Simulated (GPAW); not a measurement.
# A GW run on InS (Pnnm) in GPAW, with inputs changed

What do changed inputs do to GW on InS (Pnnm)?

Method: LDA and many-body steps on it, plane waves, in GPAW 26.7.0.

The database entry behind the starting cell differs from later determinations by our own check (old, unrefined inner coordinates), so it need not match the best structure at ambient conditions.

## 1. Starting point

It takes space group Pnnm (No. 58, orthorhombic). Conventional cell: a = 4.443 Å, b = 10.642 Å, c = 3.940 Å, α = 90.00°, β = 90.00°, γ = 90.00°. In has 3 S at 2.56 to 2.58 Å and 1 In at 2.80 Å nearest. Nearest to S lie 3 In at 2.56 to 2.58 Å. Farther neighbours and most contacts between anions are not listed.

Coordinates:

```cif
data_structure
_symmetry_space_group_name_H-M 'Pnnm'
_symmetry_Int_Tables_number 58
_cell_length_a 4.4430
_cell_length_b 10.6420
_cell_length_c 3.9400
_cell_angle_alpha 90.000
_cell_angle_beta 90.000
_cell_angle_gamma 90.000
_cell_volume 186.29
loop_
_atom_site_label
_atom_site_type_symbol
_atom_site_symmetry_multiplicity
_atom_site_Wyckoff_symbol
_atom_site_fract_x
_atom_site_fract_y
_atom_site_fract_z
_atom_site_occupancy
In1 In 4 g 0.12500 0.12100 0.00000 1
S1 S 4 g 0.99500 0.35500 0.00000 1
```

The cell and positions come from the Crystallography Open Database and are kept as given unless a step says otherwise.

## 2. Base

This step: GPAW 26.7.0; G0W0 on LDA, plane waves, PAW.

Now the one-shot GW correction: screening in the RPA, then the self-energy of the levels asked for.

Contents of run.py:

```python
import json
import numpy as np
from gpaw.mpi import world
from gpaw.response.g0w0 import G0W0

gw = G0W0('full.gpw',
    filename='gw',
    kpts=[0, 15, 17],
    bands=(36, 40),
    ecut=30,
    nbands=69,
    integrate_gamma='WS',
    ppa=True)
gw.calculate()
res = {mode: {k: v for k, v in r.items() if k != 'sigma_eskwn'}
       for mode, r in gw.all_results.items()}

if world.rank == 0:
    with open('result.json', 'w') as f:
        json.dump(res, f, default=lambda x: x.tolist())
```

On the command line:

```sh
$ mpirun -n 8 gpaw python run.py
```

Numbers of over 12 decimals in the logs are rounded to 6 here.

Log:

```text
Using integrator: PointIntegrator
FrequencyGridDescriptor(from 0.000+0.000j to 0.000+27.211j eV, 2 points)
Nonperiodic BCs:  [False False False]
Using integrator: PointIntegrator
FrequencyGridDescriptor(from 0.000+0.000j to 0.000+27.211j eV, 2 points)
Nonperiodic BCs:  [False False False]
  ___  _ _ _
 |   || | | |
 | | || | | |
 |__ ||_____|
 |___|

BZ k-points: Symmetries present (total): 4

  [... matrices ...]
32 k-points: 4 x 2 x 4 Monkhorst-Pack grid + [1/8,1/4,1/8]
18 k-points in the irreducible part of the Brillouin zone
       k-points in crystal coordinates                weights
   0:     0.00000000    0.00000000    0.00000000          1/32
   1:     0.00000000    0.00000000    0.25000000          2/32
   2:     0.00000000    0.00000000    0.50000000          1/32
   3:     0.00000000    0.50000000    0.00000000          1/32
   4:     0.00000000    0.50000000    0.25000000          2/32
   5:     0.00000000    0.50000000    0.50000000          1/32
   6:     0.25000000    0.00000000    0.00000000          2/32
   7:     0.25000000    0.00000000    0.25000000          4/32
   8:     0.25000000    0.00000000    0.50000000          2/32
   9:     0.25000000    0.50000000    0.00000000          2/32
          ...
  17:     0.50000000    0.50000000    0.50000000          1/32

Distributing spins, k-points and bands (1 x 3 x 4) over 8 processes
Number of blocks: 1

Quasi particle states:
k-points (IBZ indices): [0, 15, 17]
Band range: (36, 40)
  [... matrices ...]
Computational parameters:
Plane wave cut-off: 30 eV
Number of bands: 69
Coulomb cutoff: None
Broadening: 0.1 eV

fxc modes: GW
Kernel: RPA
Using Godby-Needs plasmon-pole approximation:
  Fitting energy: i*E0, E0 = 1.000 Hartree
Summing all q:

Calculating screened Coulomb potential
No Coulomb truncation
FrequencyGridDescriptor(from 0.000+0.000j to 0.000+27.211j eV, 2 points)
Removing empty qpoint cache files...

Calculating chi0 body with:
    Ground state adapter containing:
    Number of spins: 1
    Number of kpoints: 32
    Number of irreducible kpoints: 18
    Number of completely occupied states: 38
    Number of partially occupied states: 38
    Occupied states memory: 15.029296875 M / cpu

    Linear response parametrization:
    q_c: [0.0, 0.0, 0.0]
    Number of frequency points: 2
    Planewave cutoff: 30.0
    Number of bands: 69
    Number of planewaves: 69
    Broadening (eta): 1e-06
    comm.size: 8
    kncomm.size: 8
    blockcomm.size: 1

    Memory estimate of potentially large arrays:
        chi0_wGG: 0.145294 M / cpu
Integrating chi0 body.

Symmetries of q_c:
    Direct symmetries (Uq -> q): 4
    Indirect symmetries (TUq -> q): 0
In total 4 allowed symmetries.

  [... matrices ...]
18 groups of equivalent kpoints. 43.75% reduction.

Integral kind: response function
Integrating chi0 head and wings.

Symmetries of q_c:
    Direct symmetries (Uq -> q): 4
    Indirect symmetries (TUq -> q): 0
In total 4 allowed symmetries.

  [... matrices ...]
18 groups of equivalent kpoints. 43.75% reduction.

Integral kind: response function wings

Calculating chi0 body with:
    Ground state adapter containing:
    Number of spins: 1
    Number of kpoints: 32
    Number of irreducible kpoints: 18
    Number of completely occupied states: 38
    Number of partially occupied states: 38
    Occupied states memory: 15.029296875 M / cpu

    Linear response parametrization:
[... the further q-points ...]

Results:
f:      Occupation numbers
eps:     KS-eigenvalues [eV]
vxc:     KS vxc [eV]
exx:     Exact exchange [eV]
sigma:   Self-energies [eV]
dsigma:  Self-energy derivatives
Z:       Renormalization factors
qp:      QP-energies [eV]

k-point 0 (0): (0.000, 0.000, 0.000)                GW
band       f     eps     vxc     exx   sigma  dsigma       Z      qp
                                                                   GW
  36   1.000   4.148 -15.921 -18.374   3.264  -0.293   0.773   4.776
  37   1.000   4.381 -14.976 -16.378   2.407  -0.278   0.782   5.167
  38   0.000   6.497 -15.385 -11.804  -1.524  -0.247   0.802   8.146
  39   0.000   7.645 -16.044 -11.872  -1.923  -0.266   0.790   9.422

k-point 1 (15): (0.500, 0.500, 0.000)                GW
band       f     eps     vxc     exx   sigma  dsigma       Z      qp
                                                                   GW
  36   1.000   5.205 -15.464 -16.749   2.331  -0.266   0.790   6.031
  37   1.000   5.205 -15.464 -16.749   2.340  -0.266   0.790   6.039
[...]
k-point 2 (17): (0.500, 0.500, 0.500)                GW
band       f     eps     vxc     exx   sigma  dsigma       Z      qp
                                                                   GW
[...]
37   1.000   4.326 -14.782 -16.718   2.769  -0.278   0.782   4.977
  38   0.000   6.232 -14.521 -10.528  -1.859  -0.242   0.805   7.950
  39   0.000   6.232 -14.521 -10.528  -1.864  -0.242   0.805   7.945
```

Elapsed: 56 s, on 8 MPI ranks of Intel Xeon Platinum 8259CL at 2.50GHz (Skylake/Cascade Lake), shared host; peak memory 3.5 GiB; 7.4 min of CPU time.

This step gave:

```yaml
g0w0_gap_on_the_points_computed: 1.907 eV
least_direct_g0w0_gap_on_the_computed_points: 2.574 eV
z_at_the_valence_top: 0.7901
z_at_the_conduction_bottom: 0.8050
starting_gap_on_the_mesh: 1.027 eV
k_of_the_valence_top: 0.5, 0.5, 0
k_of_the_conduction_bottom: 0.5, 0.5, 0.5
```

The gap on the mesh goes from 1.03 eV to 1.91 eV, a correction of +0.88 eV.

## 3. Unknown treatment of q = 0

run.py: that of step 2 with these lines changed.

```diff
@@ -9,5 +9,5 @@
     bands=(36, 40),
-    ecut=30,
-    nbands=69,
-    integrate_gamma='WS',
+    ecut=40,
+    nbands=107,
+    integrate_gamma='analytic',
     ppa=True)
```

On the command line:

```sh
$ mpirun -n 8 gpaw python run.py
```

Log:

```text

--- the script ended with ---
KeyError: 'analytic'
```

Wall time 12 s (8 MPI ranks); peak memory 0.97 GiB.

The run stopped with an error after 12 s.

The fault put into this input: unknown treatment of q = 0.

## 4. The runs together

Times are wall times on 8 MPI ranks of Intel Xeon Platinum 8259CL at 2.50GHz (Skylake/Cascade Lake), shared host, good to a factor of about two.

| run | mesh | bands | screening cutoff (eV) | DFT gap (eV) | gap on the mesh (eV) | direct (eV) | time |
| --- | --- | --- | --- | --- | --- | --- | --- |
| base | 4×2×4 | 69 | 30 | 1.027 | 1.907 | 2.574 | 56 s |

## 5. Results

```
base         : 1.907 eV
known limits : not at the basis limit; no spin-orbit coupling; coarse k mesh
```

Bands and cutoff are finite, so the gap is not at the basis limit. The miss can reach some tenths of an eV and take either sign; the mesh is an error of its own. These stock PAW sets were not made for GW. In the G0W0 run levels were corrected at 3 k points alone, so a gap called «on the mesh» is the least over those, and an edge elsewhere would be missed. A denser mesh or path gives a starting gap of 0.92 eV: the GW mesh misses a band edge, so its gaps are not the fundamental one. The 4×2×4 mesh is coarse for this cell, which bears on the long-range parts of exchange and screening. Mesh or cutoff lie under what a gap needs, so these runs test behaviour and cost; their gaps are not to be quoted. The many-body steps are scalar-relativistic: spin-orbit coupling is not in them.

[Paths, hosts, dates, memory and timing lines, banners, echoed tables and standing remarks are left out of the program output.]

[Logs are printed without paths, hosts, clocks, repeated set-up lines and the standing remarks that a program may print on its own settings, such as how far it seeks lower states.]

[Runs of the session that timed out or met a known fault of the program may be left out.]

[Hosts, paths, dates, database ids (printed as entryN), source tags and the programs' standing remarks are cut or masked in the printed files.]
